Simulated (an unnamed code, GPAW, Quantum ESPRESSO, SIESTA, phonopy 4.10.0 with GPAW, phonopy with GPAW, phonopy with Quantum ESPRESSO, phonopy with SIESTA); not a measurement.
Below: the phonon branches of BP, space group F-43m.

Computed with phonopy 4.10.0 with GPAW 26.7.0: DFT PBE, scalar-relativistic, plane waves, GPAW PAW setups. Run with cutoff 650 eV, smearing width 0.01 eV, 4×4×4 k-mesh, own relaxed cell on, 2×2×2 supercell, displacement 0.02 Å, n displaced cells 2.

Phonopy, no LO-TO term. Phonon branches along the path, in cm⁻¹:

| point | branch 1 | branch 2 | branch 3 | branch 4 | branch 5 | branch 6 |
| --- | --- | --- | --- | --- | --- | --- |
| Γ | 0 | 0 | 0 | 801 | 801 | 801 |
| halfway | 202 | 202 | 351 | 761 | 761 | 803 |
| X | 313 | 313 | 526 | 702 | 702 | 781 |
| halfway | 307 | 342 | 515 | 703 | 706 | 776 |
| U | 290 | 395 | 486 | 705 | 719 | 767 |
| jump to K | 290 | 395 | 486 | 705 | 719 | 767 |
| halfway | 175 | 246 | 362 | 768 | 774 | 781 |
| Γ | 0 | 0 | 0 | 801 | 801 | 801 |
| halfway | 152 | 152 | 330 | 781 | 781 | 789 |
| L | 224 | 224 | 506 | 752 | 758 | 758 |
| halfway | 264 | 337 | 488 | 723 | 743 | 761 |
| W | 344 | 383 | 474 | 708 | 720 | 756 |
| halfway | 328 | 343 | 505 | 705 | 709 | 771 |
| X | 313 | 313 | 526 | 702 | 702 | 781 |

The phonon branches as a text plot (rows in cm⁻¹):

```
    788 |****************      ****************               ***
    754 |      **        ********             ****************
    721 |        ****  *******                       **********
    687 |            ****                                      **
    653 |
    620 |
    586 |
    553 |
    519 |           *****                        ***          ***
    486 |         **     ***                    *   **********
    452 |        *          **                 *
    419 |                 **  *               *
    385 |       *        *  ** *             *         ******
    352 |      *        *       *                     *   ****
    318 |           *****     *  *          *        *  **   ****
    285 |     *   **     ***   *           *           *
    251 |    *   *          **  * *                ****
    218 |      **             *  * *      *    ******
    184 |   * *                **        *   **
    151 |    *                   ** *       *
    117 |  **                     **    * **
     84 |  *                       ****  *
     50 | *                         *** *
     17 |*                           ***
         Γ           X  U|K            Γ         L        W     X
```

Q: Read off the main features.

On this path the spectrum ends at 804 cm⁻¹ (between Γ and X). No branch goes imaginary on this path. With 2 atoms in the cell there are 6 branches, three of them acoustic and zero at Γ. The masses differ by a factor of 2.9 (P against B): the 3 top branches, three for each B, split off, and on this path no mode lies between 526 and 702 cm⁻¹.

Cost of the run (GPAW, forces on displaced supercells, PBE, BP, 2 atoms in the unit cell, k-mesh 4×4×4, supercell 2×2×2): 2.1 min of wall time on 4 MPI ranks of Arm Neoverse V1, shared host.

[Host names and launcher messages were left out of these logs when they were recorded.]

[Logs are printed without paths, hosts, clocks, repeated set-up lines and the standing remarks that a program may print on its own settings, such as how far it seeks lower states.]

[Hosts, paths, dates, database ids (printed as entryN), source tags and the programs' standing remarks are cut or masked in the printed files.]

[This study's Quantum ESPRESSO runs used version 7.5.]
